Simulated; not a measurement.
# The antisite V_O (site 1) in CaV2O6 (C2/m) at charge +4, part 2 of 2

How does the lattice of CaV2O6 (C2/m) respond to V_O (site 1) at charge +4, and which states lie at the filling edge? The model is a cell of 108 host atoms with 1 O taken out and 1 V put in.

Plane-wave PAW DFT, PBEsol and HSE06; relaxation and single points of a defect supercell at fixed charge in a uniform background.

So far: The starting structure; Geometry, PBEsol.

In doubt: where a d or f shell is part filled, a hybrid can land on a higher state (step 4), so the values of those runs are not to be relied on.

### 3. Levels and charges at this geometry

Level of this step: plane-wave PAW DFT, PBEsol; single point of a supercell at fixed charge in a uniform background.

This run also reports how far each state near the gap is spread, and the spin density at the nuclei.

qp4_M1.semi/input.yaml

```yaml
crystal:
  checkpoint: "../qp4_M1.relax_smeared.run"
  host: checkpoint
total_charge: 4
basis:
  ecutwfc: 420
  xc_grid: 2
hamiltonian:
  xc: pbesol
kpoints:
  mp_grid: { grid: [1, 1, 1] }
magnetization:
  spin_polarized: true
  initial_magnetization: 1
  spin_locking: { lock_magnetization: hard }
scf:
  occupations: { method: fermi_dirac, width: 0.01 }
  max_iter: 80
output:
  forces: true
  charged_corrections:
    epsilon: [[3.38, 0.0, 0.03], [0.0, 4.53, 0.0], [0.03, 0.0, 3.74]]
    static_epsilon: [[7.76, 0.0, 0.7], [0.0, 17.15, 0.0], [0.7, 0.0, 8.97]]
    defect_position: [0.45223, 0.356689, 0.438445]
  eigenvalues: true
  eigenstates: { localisation: true }
  efg: {}
checkpoint:
  read: "../qp4_M1.relax_smeared.run"
  write: "../qp4_M1.semi.run"
  compress: false
  write_wavefunctions: false
  write_every: 100000
```

The run is started by

```bash
> dft run input.yaml --threads 32 --pin off --max-ram 131891MiB --backend cuda --events-out ev --progress --plain --runs-dir out
```

Numbers of over 12 decimals in the logs are rounded to 6 here.

The program printed:

```text
[...]
crystal.checkpoint: the structure is that of <dir>, a `relax` run, at its step 36: its result, under pbesol at a charge of 4 e; 108 atoms read, 0 with a starting moment; crystal.structure_sha256 for this input is
[...]
GPU FFT provider: cuFFT
GPU libraries: cuBLAS 13.8.1, cuFFT 12.4.0, cuSOLVER 12.3.2
[...]
Crystal: 108 atoms, lattice volume = 1582.692 Å³
Basis set: ecut = 420 eV, 30909 PW (Γ), exchange–correlation on 150×150×192 points (8 copies of the dense FFT grid, shifted against one another)
Bands: 542, of which v1, the nominal top of the filled ones, is band 434 counted from 1 (433 counted from 0)
Symmetry: 1 space group operations
[...]
k-points: 1
[...]
Stability of the state it starts from, as read at its close in the collinear treatment: not read negative (Ritz values of 1 − χ₀K, real part plus size of imaginary part, from 1.0 to 1.1, by its mixing steps under no symmetry); [...]
Starting moments: Σ|m| = 1 μB on 108 of 108 sites; this step starts from the density that it was given
[...]
GPU buffer pool allocated for 540000 grid points (all kernels)
[...]
SCF iter   1: F=—  HF=-133601.450762 eV  |Δ(HF+E_count)|=         —  Δρ=8.81e-7 (↑8.77e-7 ↓8.81e-7)  dr2=6.39e-8  dr2_m=3.04e-10  M=1.000 μB ∫|m|=2.516 μB  Hψ=2670
[...]
spin=Collinear: Resta preconditioning applied to the charge; magnetization (m = ρ↑ − ρ↓) channel mixes plain (no charge-response kernel on spin).
SCF iter   2: F=-133601.450762 eV  HF=-133601.450762 eV  |Δ(HF+E_count)|=   4.77e-9  Δρ=6.33e-7 (↑6.33e-7 ↓4.34e-7)  dr2=2.72e-8  dr2_m=4.65e-10  M=1.000 μB ∫|m|=2.516 μB  Hψ=2015
SCF 1 converged in 2 iterations: F = -133601.450762 eV  dr2 = 2.72e-8
[...]
SCF converged after 2 iterations
[...]
Magnetization: 1.0000 μB (434.0000 up, 433.0000 down)
Absolute magnetization: 2.5267 μB (∫|ρ↑−ρ↓|, with the PAW one-centre terms)
[...]
Per-site moments (μB) at R_I (Å): [(1.3145820059910532e-5, 0.949453), (-0.00441158, 0.664756), (-0.00191334, 0.669659), [... 6 left out ...]
Free energy (F): -133601.450762 eV
[...]
Internal energy: -133601.450762 eV  (E = F + TS)
E sigma→0 (E₀):  -133601.450762 eV
Fermi energy:    5.517428 (↑ 5.453678, ↓ 5.548093) eV
[...]
--- Forces (eV/Å), atoms counted from 1 ---
  atom   1  Ca    -0.00227269    -0.00329745    -0.00206771
  atom   2  V      0.00418375    -0.00275878     0.00900036
  [... 2 atoms left out ...]
  atom   5  O      0.00256361    -0.00635337    -0.00287201
  [... 1 atom left out ...]
  [... 102 more lines of this table ...]
  max |Σ_I F_I| component: 8.88e-5 eV/Å
--- PAW observables at the nuclei: V_zz in 10²¹ V/m², potentials from the cell's mean, atoms counted from 1 ---
  [...]
F Makov-Payne    = n/a  (the rows are of the electrons' constant alone; dft place-levels tells what screens the charge)
[...]
--- Band table (eV) ---
[...]
```

Elapsed: 4.7 s, on 1 × NVIDIA GB200 with 32 threads of Arm Neoverse V2, shared host; peak memory 2.6 GiB.

From eigenstates.tsv, first k-point; energies on the run's zero. The participation number counts the atoms that a state is spread over, of 108; bands count from 0.

| spin | band | energy (eV) | occupation | participation | largest share on | share |
| --- | --- | --- | --- | --- | --- | --- |
| down | 427 | 3.721 | 1.00 | 17.0 | O23 | 0.14 |
| down | 428 | 3.738 | 1.00 | 29.4 | O78 | 0.08 |
| down | 429 | 3.779 | 1.00 | 16.5 | O58 | 0.15 |
| down | 430 | 3.803 | 1.00 | 18.0 | O24 | 0.11 |
| down | 431 | 3.912 | 1.00 | 15.2 | O60 | 0.11 |
| down | 432 | 5.296 | 1.00 | 3.4 | V39 | 0.52 |
| down | 433 | 5.800 | 0.00 | 5.3 | V47 | 0.36 |
| down | 434 | 5.878 | 0.00 | 6.7 | V11 | 0.29 |
| down | 435 | 6.016 | 0.00 | 6.9 | V11 | 0.28 |
| down | 436 | 6.173 | 0.00 | 3.2 | V39 | 0.55 |
| down | 437 | 6.205 | 0.00 | 9.3 | V39 | 0.21 |
| up | 428 | 3.737 | 1.00 | 29.3 | O78 | 0.08 |
| up | 429 | 3.779 | 1.00 | 16.5 | O58 | 0.15 |
| up | 430 | 3.803 | 1.00 | 17.9 | O24 | 0.11 |
| up | 431 | 3.912 | 1.00 | 15.2 | O60 | 0.11 |
| up | 432 | 4.972 | 1.00 | 3.7 | V44 | 0.47 |
| up | 433 | 5.168 | 1.00 | 5.3 | V44 | 0.38 |
| up | 434 | 5.739 | 0.00 | 4.5 | V47 | 0.40 |
| up | 435 | 6.025 | 0.00 | 7.1 | V44 | 0.29 |
| up | 436 | 6.134 | 0.00 | 6.4 | V11 | 0.33 |
| up | 437 | 6.269 | 0.00 | 6.8 | V11 | 0.32 |
| up | 438 | 6.318 | 0.00 | 8.4 | V39 | 0.23 |

Under PBEsol at the zone centre alone, the highest filled state is spin down, spread over 3 of 108 atoms, and the lowest empty one, 0.44 eV above it, is spin up, spread over 5 of 108 atoms.

The largest moments in the atoms' spheres: V44 0.63, V39 -0.35, V11 0.32, V47 0.06, O45 0.03, O52 -0.03 μB.

### 4. Single point, HSE06

Exact exchange opens the gap and lessens the self-interaction that spreads bound carriers; this run is a single point, since a relaxation would cost many times more. This run also reports how far each state near the gap is spread, and the spin density at the nuclei.

qp4_M1.hyb/input.yaml, as its differences from qp4_M1.semi/input.yaml of step 3:

```diff
@@ -8,3 +8,3 @@
 hamiltonian:
-  xc: pbesol
+  xc: hse06
 kpoints:
@@ -29,3 +29,3 @@
   read: "../qp4_M1.relax_smeared.run"
-  write: "../qp4_M1.semi.run"
+  write: "../qp4_M1.hyb.run"
   compress: false
```

The program printed:

```text
[...]
Warning: checkpoint.read: hamiltonian.xc differs: saved pbesol, current hse06; the SCF iterates under this deck's functional from the saved state
[...]
exact exchange: scf.exx.singularity resolves to wigner_seitz, which cuts the screened interaction at the faces of the exchange supercell's Wigner-Seitz cell, so that each pair interacts once, at the shortest of its separations (the periodic images that this [...]
[...]
GPU FFT provider: cuFFT
GPU libraries: cuBLAS 13.8.1, cuFFT 12.4.0, cuSOLVER 12.3.2
[...]
Crystal: 108 atoms, lattice volume = 1582.692 Å³
Basis set: ecut = 420 eV, 30909 PW (Γ), exchange–correlation on 150×150×192 points (8 copies of the dense FFT grid, shifted against one another)
Bands: 542, of which v1, the nominal top of the filled ones, is band 434 counted from 1 (433 counted from 0)
Symmetry: 1 space group operations
[...]
k-points: 1
[...]
hybrid SCF converged: 3 outer / 66 inner (+14 warm-up), last move |dexx| = 2.42e-6 eV, tail = 8.87e-9 eV
Magnetization: 1.0000 μB (434.0000 up, 433.0000 down)
Absolute magnetization: 3.4039 μB (∫|ρ↑−ρ↓|, with the PAW one-centre terms)
[...]
Per-site moments (μB) at R_I (Å): [(5.295771253811068e-6, 0.949453), (-0.0027915, 0.664756), (0.000760471, 0.669659), [... 6 left out ...]
Free energy (F): -134987.030273 eV
[...]
Internal energy: -134987.030273 eV  (E = F + TS)
E sigma→0 (E₀):  -134987.030273 eV
Fermi energy:    4.977247 (↑ 4.977269, ↓ 4.889830) eV
[...]
--- Forces (eV/Å), atoms counted from 1 ---
  atom   1  Ca    -0.05694321    -0.00497930    -0.03465811
  atom   2  V     -0.49488604    -0.03967502     0.83700175
  [... 2 atoms left out ...]
  atom   5  O      0.00979283     0.16620802    -0.01422441
  [... 1 atom left out ...]
  [... 102 more lines of this table ...]
  max |Σ_I F_I| component: 5.63e-5 eV/Å
[...]
--- Band table (eV) ---
[...]
```

Elapsed: 36 s, on 1 × NVIDIA GB200 with 32 threads; peak memory 3.3 GiB.

Under HSE06 at the zone centre alone the largest force component on this structure is 1.20 eV/Å, so it isn't at rest in these settings.

Under HSE06 at the zone centre alone, the highest filled state is spin up, spread over 5 of 108 atoms, and the lowest empty one, 2.13 eV above it, is spin up, spread over 4 of 108 atoms.

The largest moments in the atoms' spheres: V44 0.87, V39 -0.61, V11 0.46, O16 -0.04, O52 -0.04, O45 0.03 μB.

### 5. What came out

```
charge                                                                 : +4
total moment                                                           : 1.00 μB, locked in the input
energy gained in the first finished relaxation of this state as set up : 16.89 eV, from the randomly displaced start
largest displacement from the ideal sites (PBEsol)                     : 2.11 Å
neighbours of V44 (PBEsol)                                             : O 1.76, O 1.83, O 1.84, O 1.98, O 2.40, V 2.45 Å
move of V44 off its site                                               : 2.11 Å
highest filled state at the first k-point (PBEsol, zone centre alone)  : spin down, spread over 3 of 108 atoms
lowest empty state at the first k-point (PBEsol, zone centre alone)    : 0.44 eV above it, spin up, spread over 5 of 108 atoms
largest moment in an atom's sphere (PBEsol, zone centre alone)         : 0.63 μB on V44, 2.1 Å from the centre
highest filled state at the first k-point (HSE06, zone centre alone)   : spin up, spread over 5 of 108 atoms
lowest empty state at the first k-point (HSE06, zone centre alone)     : 2.13 eV above it, spin up, spread over 4 of 108 atoms
largest moment in an atom's sphere (HSE06, zone centre alone)          : 0.87 μB on V44, 2.1 Å from the centre
```

**Reading.** At charge +4 the cell relaxes by 16.89 eV from its start (a figure that depends in part on that start) in its first finished relaxation; after the last one (PBEsol) atoms stand up to 2.11 Å from the ideal sites; at the first k-point (PBEsol, zone centre alone) the highest filled state is spread over 3 of 108 atoms and the lowest empty one lies 0.44 eV above it. The energy fell by 16.888 eV from the randomly displaced start; against the sites as typed, V44 ends farthest off, by 2.11 Å, once the mean shift is taken out. V44 ends 2.10 Å from where it was put, so the defect's name tells the start alone. Fixed occupations did not converge here, and a width of 0.01 eV did. Limits (PBEsol results): sampling at the zone centre alone can move energies of charged and open-shell states by tenths of an eV or more in cells of this size; PBEsol makes the gap too small and tends to spread out bound carriers.

[Logs are printed without paths, hosts, clocks, repeated set-up lines and the standing remarks that a program may print on its own settings, such as how far it seeks lower states.]

[Hosts, paths, dates, database ids (printed as entryN), source tags and the programs' standing remarks are cut or masked in the printed files.]

[A defect's name tells the site on which it was built; relaxed atoms can leave that site.]

[For some hosts the program warned that the k-mesh of the response run may be too coarse for force constants and the static dielectric constant; such warnings are not shown here.]
